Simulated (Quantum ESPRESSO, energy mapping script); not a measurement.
# MnSe: J from the energies of magnetic orders, part 3 of 3

Wanted: the magnetic order of MnSe, its couplings and an estimate of its ordering temperature, by PBE+U (4 eV), QE, GBRV.

PBE with U = 4 eV on Mn d, ortho-atomic projectors; plane waves, U on orthogonalised atomic orbitals unless named otherwise, collinear spin, no spin–orbit coupling.

So far. Step 7 (Run 5 (uncompensated +++−; cell B, 8 atoms)): The run ends ferrimagnetic, 402.17 meV a magnetic atom below the parallel order of its cell, a difference that unlike orbital or electronic states can set, not exchange alone (energies taken at zero occupation width, not the printed F). Step 8 (Order 6: parallel, cell C of 8 atoms): The run ends ferromagnetic.

**9. Compensated +−+− start in cell C (8 atoms)**

Level of this step: PBE with U = 4 eV on Mn d, ortho-atomic projectors, GBRV potentials (Quantum ESPRESSO).

This order reverses 2 of the 4 neighbours at 2.56 Å, 4 of the 4 neighbours at 3.61 Å and 0 of the 4 neighbours at 5.11 Å, counted for an average magnetic atom.

pw.in

```
&control
  calculation = 'scf'
  prefix = 'pw'
  outdir = './tmp/'
  pseudo_dir = './pseudo/'
  verbosity = 'low'
/
&system
  ibrav = 0
  nat = 8
  ntyp = 3
  ecutwfc = 45
  ecutrho = 360
  nbnd = 61
  occupations = 'smearing'
  smearing = 'fd'
  degauss = 0.00367493
  nspin = 2
  starting_magnetization(1) = 0.3000
  starting_magnetization(2) = -0.3000
/
&electrons
  conv_thr = 2.0e-08
  electron_maxstep = 120
  mixing_beta = 0.3
  mixing_mode = 'plain'
/
ATOMIC_SPECIES
  Mn1 54.9380 Mn.upf
  Mn2 54.9380 Mn.upf
  Se 78.9710 Se.upf
CELL_PARAMETERS angstrom
  3.61328900 3.61328900 0.00000000
  3.61328900 -3.61328900 0.00000000
  -3.61328900 0.00000000 -6.24635600
ATOMIC_POSITIONS crystal
  Mn1 0.00000000 0.00000000 0.00000000
  Mn2 0.50000000 0.50000000 0.00000000
  Mn1 0.50000000 0.00000000 0.00000000
  Mn2 0.00000000 0.50000000 0.00000000
  Se 0.87484150 0.87484150 0.24968300
  Se 0.37484150 0.37484150 0.24968300
  Se 0.12515850 0.62515850 0.75031700
  Se 0.62515850 0.12515850 0.75031700
K_POINTS automatic
  6 6 6 0 0 0
HUBBARD {ortho-atomic}
U Mn1-3d 4
U Mn2-3d 4
```

On the command line:

```console
> OMP_NUM_THREADS=1 mpirun -n 8 pw.x -nk 8 -in pw.in > pw.out
```

Log:

```text
[banner, memory and clock lines left out]
Program PWSCF v.7.5 starts
[...]
unit-cell volume          =    1100.6740 (a.u.)^3
     number of atoms/cell      =            8
[...]
number of electrons       =        84.00
     number of Kohn-Sham states=           61
     kinetic-energy cutoff     =      45.0000  Ry
     charge density cutoff     =     360.0000  Ry
[...]
The total energy is F=E-TS. E is the sum of the following terms:
     one-electron contribution =    -894.73873478 Ry
     hartree contribution      =     474.26674608 Ry
     xc contribution           =    -226.76752312 Ry
     ewald contribution        =    -371.98784740 Ry
     Hubbard energy            =       0.42087543 Ry
     total magnetization       =    -0.00 Bohr mag/cell
     absolute magnetization    =    17.34 Bohr mag/cell
     convergence has been achieved in  12 iterations
[key lines of the parts left out:]
!    total energy              =   -1018.80648401 Ry
the Fermi energy is     8.7942 ev
```

The job ended after 2 min (8 MPI ranks of Arm Neoverse V2, shared host; peak memory 2 GiB; 16 min of CPU time).

The run ends antiferromagnetic, 545.46 meV a magnetic atom below the parallel order of its cell, a difference that unlike orbital or electronic states can set, not exchange alone.

**10. Run 8 (uncompensated +++−; cell C, 8 atoms)**

This order reverses 2 of the 4 neighbours at 2.56 Å, 2 of the 4 neighbours at 3.61 Å and 0 of the 4 neighbours at 5.11 Å, counted for an average magnetic atom.

Changes to pw.in since step 9:

```diff
@@ -13,3 +13,3 @@
   ecutrho = 360
-  nbnd = 61
+  nbnd = 66
   occupations = 'smearing'
@@ -37,3 +37,3 @@
   Mn1 0.00000000 0.00000000 0.00000000
-  Mn2 0.50000000 0.50000000 0.00000000
+  Mn1 0.50000000 0.50000000 0.00000000
   Mn1 0.50000000 0.00000000 0.00000000
```

Log:

```text
[banner, memory and clock lines left out]
Program PWSCF v.7.5 starts
[...]
unit-cell volume          =    1100.6740 (a.u.)^3
     number of atoms/cell      =            8
[...]
number of electrons       =        84.00
     number of Kohn-Sham states=           66
     kinetic-energy cutoff     =      45.0000  Ry
     charge density cutoff     =     360.0000  Ry
[...]
The total energy is F=E-TS. E is the sum of the following terms:
     one-electron contribution =    -894.52709653 Ry
     hartree contribution      =     474.12901401 Ry
     xc contribution           =    -226.79904587 Ry
     ewald contribution        =    -371.98784740 Ry
     Hubbard energy            =       0.40638543 Ry
     total magnetization       =     9.96 Bohr mag/cell
     absolute magnetization    =    17.91 Bohr mag/cell
     convergence has been achieved in  13 iterations
[key lines of the parts left out:]
!    total energy              =   -1018.77890047 Ry
the Fermi energy is     9.0371 ev
```

Elapsed: 98 s, on 8 MPI ranks; peak memory 2.1 GiB; 13 min of CPU time.

The run ends ferrimagnetic, 451.11 meV a magnetic atom below the parallel order of its cell, a difference that unlike orbital or electronic states can set, not exchange alone (energies taken at zero occupation width, not the printed F).

**11. The fit**

Each energy difference is a sum of couplings weighted by the pairs that the order reverses. A few near shells are fitted to the differences by least squares. Energies are those extrapolated to zero occupation width, not the free energies F.

The orders that converged (zero: parallel moments in the same cell):

```
                       order  atoms  energy (meV a magnetic atom)  moments (μB)  moments kept as typed  opposed neighbours at 2.56, 3.61, 5.11 Å
          parallel in cell A      4                          0.00          3.85                    yes                                   0, 0, 0
    compensated +− in cell A      4                       -758.95          3.84                    yes                                   4, 0, 0
          parallel in cell B      8                          0.00          3.85                    yes                                   0, 0, 0
  compensated +−+− in cell B      8                       -473.26          3.91                    yes                                   2, 2, 4
uncompensated +++− in cell B      8                       -402.17  3.73 to 4.05                    yes                                   2, 1, 2
          parallel in cell C      8                          0.00          3.85                    yes                                   0, 0, 0
  compensated +−+− in cell C      8                       -545.46          3.88                    yes                                   2, 4, 0
uncompensated +++− in cell C      8                       -451.11  3.62 to 4.04                    yes                                   2, 2, 0
```

Couplings from the energies, with E = −Σ J e·e over ordered pairs:

```csv
pair,distance (Å),neighbours,J (meV)
Mn–Mn,2.56,4,-94.1
Mn–Mn,3.61,4,-20.7
Mn–Mn,5.11,4,-0.666
```

**12. Summary of results**

| Quantity | Value |
| --- | --- |
| couplings | not to be trusted |

What this shows: The warning signs here (some orders are gapless and others have a gap; open shells started apart) can come from unlike orbital states, and these open shells were not started from one set of occupation matrices, so the fitted couplings are not taken as the crystal's.

[Logs and program files are shortened in this print: banners, set-up blocks, solver, clock and traceback lines can be left out without a mark of their own.]

[Logs are printed without paths, hosts, clocks, repeated set-up lines and the standing remarks that a program may print on its own settings, such as how far it seeks lower states.]

[Hosts, paths, dates, database ids (printed as entryN), source tags and the programs' standing remarks are cut or masked in the printed files.]

[Where a cell is said to come from a database of computed structures, the database is the Materials Project.]
